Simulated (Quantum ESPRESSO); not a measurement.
# Magnetic state of FeSb2 from several starts, part 3 of 3

Aim: find out which collinear order of FeSb2 costs least.

Quantum ESPRESSO 7.5; PBE; plane waves with GBRV 1.5 PBE potentials, no spin-orbit coupling.

So far, absolute magnetization (μB): step 2 (start 1: ferro ++) 2.43; step 4 (start 3: antiferro +−) 3.01.

## (6) Run 5, typed as antiferro q=(1/2,0,0) +−+−

This order needs a doubled cell of 12 atoms.

The input, pw.in:

```
&CONTROL
  calculation = 'scf'
  prefix = 'pwscf'
  outdir = './tmp'
  pseudo_dir = './pseudo'
  disk_io = 'nowf'
/
&SYSTEM
  ibrav = 0
  celldm(1) = 8
  nat = 12
  ntyp = 3
  ecutwfc = 40
  ecutrho = 280
  nbnd = 112
  occupations = 'smearing'
  smearing = 'fd'
  degauss = 0.00367493
  nspin = 2
  starting_magnetization(1) = 0.175
  starting_magnetization(2) = -0.175
  starting_magnetization(3) = 0
/
&ELECTRONS
  conv_thr = 2.4d-08
  electron_maxstep = 150
  mixing_beta = 0.3
/
ATOMIC_SPECIES
Fe1    55.8450 fe_pbe_v1.5.uspp.F.UPF
Fe2    55.8450 fe_pbe_v1.5.uspp.F.UPF
Sb    121.7600 sb_pbe_v1.4.uspp.F.UPF
CELL_PARAMETERS alat
   2.7509688059240    0.0000000000000    0.0000000000000
   0.0000000000000    1.5408354388667    0.0000000000000
   0.0000000000000    0.0000000000000    0.7544731552568
ATOMIC_POSITIONS crystal
Fe1     0.0000000000    0.0000000000    0.0000000000
Fe2     0.5000000000    0.0000000000    0.0000000000
Fe1     0.2500000000    0.5000000000    0.5000000000
Fe2     0.7500000000    0.5000000000    0.5000000000
Sb      0.0941000000    0.6437000000    0.0000000000
Sb      0.5941000000    0.6437000000    0.0000000000
Sb      0.4059000000    0.3563000000    0.0000000000
Sb      0.9059000000    0.3563000000    0.0000000000
Sb      0.3441000000    0.8563000000    0.5000000000
Sb      0.8441000000    0.8563000000    0.5000000000
Sb      0.1559000000    0.1437000000    0.5000000000
Sb      0.6559000000    0.1437000000    0.5000000000
K_POINTS automatic
3 6 10 0 0 0
```

On the command line:

```sh
$ OMP_NUM_THREADS=1 mpirun -n 4 pw.x -nk 4 -in pw.in > pw.out
```

The log of the run:

```text
     [... lines left out ...]
Program PWSCF v.7.5 starts
     [... lines left out ...]
     number of atoms/cell      =           12
     [... lines left out ...]
     number of electrons       =       184.00
     number of Kohn-Sham states=          112
     kinetic-energy cutoff     =      40.0000  Ry
     charge density cutoff     =     280.0000  Ry
     scf convergence threshold =      2.4E-08
     [... lines left out ...]
      4 Sym. Ops. (no inversion) found ( 2 have fractional translation)
     [... lines left out ...]
     number of k points=    48  Fermi-Dirac smearing, width (Ry)=  0.0037
     [... lines left out ...]
     iteration # 21     ecut=    40.00 Ry     beta= 0.30
     [... lines left out ...]
     Magnetic moment per site  (integrated on atomic sphere of radius R)
     atom   1 (R=0.250)  charge= 14.6902  magn=  1.1423
     atom   2 (R=0.250)  charge= 14.6901  magn= -1.1427
     atom   3 (R=0.250)  charge= 14.6902  magn=  1.1423
     atom   4 (R=0.250)  charge= 14.6901  magn= -1.1427
     atom   5 (R=0.250)  charge= 11.8823  magn= -0.0341
     atom   6 (R=0.250)  charge= 11.8823  magn=  0.0341
     atom   7 (R=0.250)  charge= 11.8819  magn= -0.0065
     atom   8 (R=0.250)  charge= 11.8819  magn=  0.0065
     atom   9 (R=0.250)  charge= 11.8819  magn=  0.0065
     atom  10 (R=0.250)  charge= 11.8819  magn= -0.0065
     atom  11 (R=0.250)  charge= 11.8823  magn= -0.0341
     atom  12 (R=0.250)  charge= 11.8823  magn=  0.0341
     [... lines left out ...]
     the Fermi energy is    13.6727 ev
!    total energy              =   -2480.99427720 Ry
     estimated scf accuracy    <       0.00000002 Ry
     smearing contrib. (-TS)   =      -0.00726361 Ry
     [... lines left out ...]
     total magnetization       =    -0.00 Bohr mag/cell
     absolute magnetization    =     5.39 Bohr mag/cell
     convergence has been achieved in  21 iterations
```

It took 15 min on 4 MPI ranks of Arm Neoverse V2, shared host; peak memory 2.2 GiB; 62 min of CPU time.

Read from the output:

| Property | Result |
| --- | --- |
| smearing term TS | 0.09883 eV |
| magnetization | 0 μB |
| absolute magnetization | 5.392 μB |
| final state | antiferromagnetic |
| largest moment | 1.143 μB |

## (7) Run 6, typed as no spin polarisation

The input, pw.in:

```
&CONTROL
  calculation = 'scf'
  prefix = 'pwscf'
  outdir = './tmp'
  pseudo_dir = './pseudo'
  disk_io = 'nowf'
/
&SYSTEM
  ibrav = 0
  celldm(1) = 8
  nat = 6
  ntyp = 2
  ecutwfc = 40
  ecutrho = 280
  nbnd = 58
  occupations = 'smearing'
  smearing = 'fd'
  degauss = 0.00367493
/
&ELECTRONS
  conv_thr = 1.2d-08
  electron_maxstep = 150
  mixing_beta = 0.3
/
ATOMIC_SPECIES
Fe     55.8450 fe_pbe_v1.5.uspp.F.UPF
Sb    121.7600 sb_pbe_v1.4.uspp.F.UPF
CELL_PARAMETERS alat
   1.3754844029620    0.0000000000000    0.0000000000000
   0.0000000000000    1.5408354388667    0.0000000000000
   0.0000000000000    0.0000000000000    0.7544731552568
ATOMIC_POSITIONS crystal
Fe      0.0000000000    0.0000000000    0.0000000000
Fe      0.5000000000    0.5000000000    0.5000000000
Sb      0.1882000000    0.6437000000    0.0000000000
Sb      0.8118000000    0.3563000000    0.0000000000
Sb      0.6882000000    0.8563000000    0.5000000000
Sb      0.3118000000    0.1437000000    0.5000000000
K_POINTS automatic
6 6 10 0 0 0
```

The log of the run:

```text
     [... lines left out ...]
Program PWSCF v.7.5 starts
     [... lines left out ...]
     number of atoms/cell      =            6
     [... lines left out ...]
     number of electrons       =        92.00
     number of Kohn-Sham states=           58
     kinetic-energy cutoff     =      40.0000  Ry
     charge density cutoff     =     280.0000  Ry
     scf convergence threshold =      1.2E-08
     [... lines left out ...]
      8 Sym. Ops., with inversion, found ( 4 have fractional translation)
     [... lines left out ...]
     number of k points=    96  Fermi-Dirac smearing, width (Ry)=  0.0037
     [... lines left out ...]
     iteration # 12     ecut=    40.00 Ry     beta= 0.30
     [... lines left out ...]
     the Fermi energy is    13.6163 ev
!    total energy              =   -1240.49882220 Ry
     estimated scf accuracy    <       0.00000001 Ry
     smearing contrib. (-TS)   =      -0.00116534 Ry
     [... lines left out ...]
     convergence has been achieved in  12 iterations
```

The job ended after 1.7 min (4 MPI ranks; peak memory 0.78 GiB).

This step gave:

```yaml
smearing_term_ts: 0.01586 eV
final_state: non-magnetic (no spin polarisation)
```

## (8) Energies of the orders

An order is kept where moments of 0.15 μB or more survive with the typed signs; meshes match where a doubled cell samples the same k points as the first cell.

Orders:

```tsv
start	final state	typed order kept	energy over the lowest (meV a seeded atom)	largest site moment (μB)	net moment (μB a cell of the first run)	mesh matched	CPU time (s)
ferro ++	ferromagnetic	yes	25.28	0.991	1.604	yes	1351
antiferro q=(0,0,1/2) +-+-	antiferromagnetic	yes	2.462	0.648	0	yes	3319
antiferro +-	antiferromagnetic	yes	0	1.305	0	yes	1224
antiferro q=(0,1/2,0) +-+-	antiferromagnetic	yes	9.259	1.157	0	yes	3465
antiferro q=(1/2,0,0) +-+-	antiferromagnetic	yes	18.86	1.143	0	yes	3701
no spin polarisation	non-magnetic	-	7.41	0	0	yes	403.1
```

## (9) What came out

```yaml
lowest_state_found: antiferromagnetic (from antiferro +-)
largest_site_moment: 1.30 μB
next_state_with_moments: antiferromagnetic, 2.46 meV a seeded atom higher
state_without_moments: 7.41 meV a seeded atom higher
```

What this shows: The two lowest states lie so close that the mesh, the smearing, the functional or spin–orbit coupling could swap them. At this level spin polarisation gains little. The smearing terms TS of the orders run from 9.3 to 29 meV a seeded atom, so the differences would change at a smaller width: an order with a larger TS is lowered more by the smearing. This is the lowest of 6 collinear or spinless starts, no proof of the ground state.

[Logs and program files are shortened in this print: banners, set-up blocks, solver, clock and traceback lines can be left out without a mark of their own.]

[Logs are printed without paths, hosts, clocks, repeated set-up lines and the standing remarks that a program may print on its own settings, such as how far it seeks lower states.]

[Hosts, paths, dates, database ids (printed as entryN), source tags and the programs' standing remarks are cut or masked in the printed files.]

[Where a cell is said to come from a database of computed structures, the database is the Materials Project.]
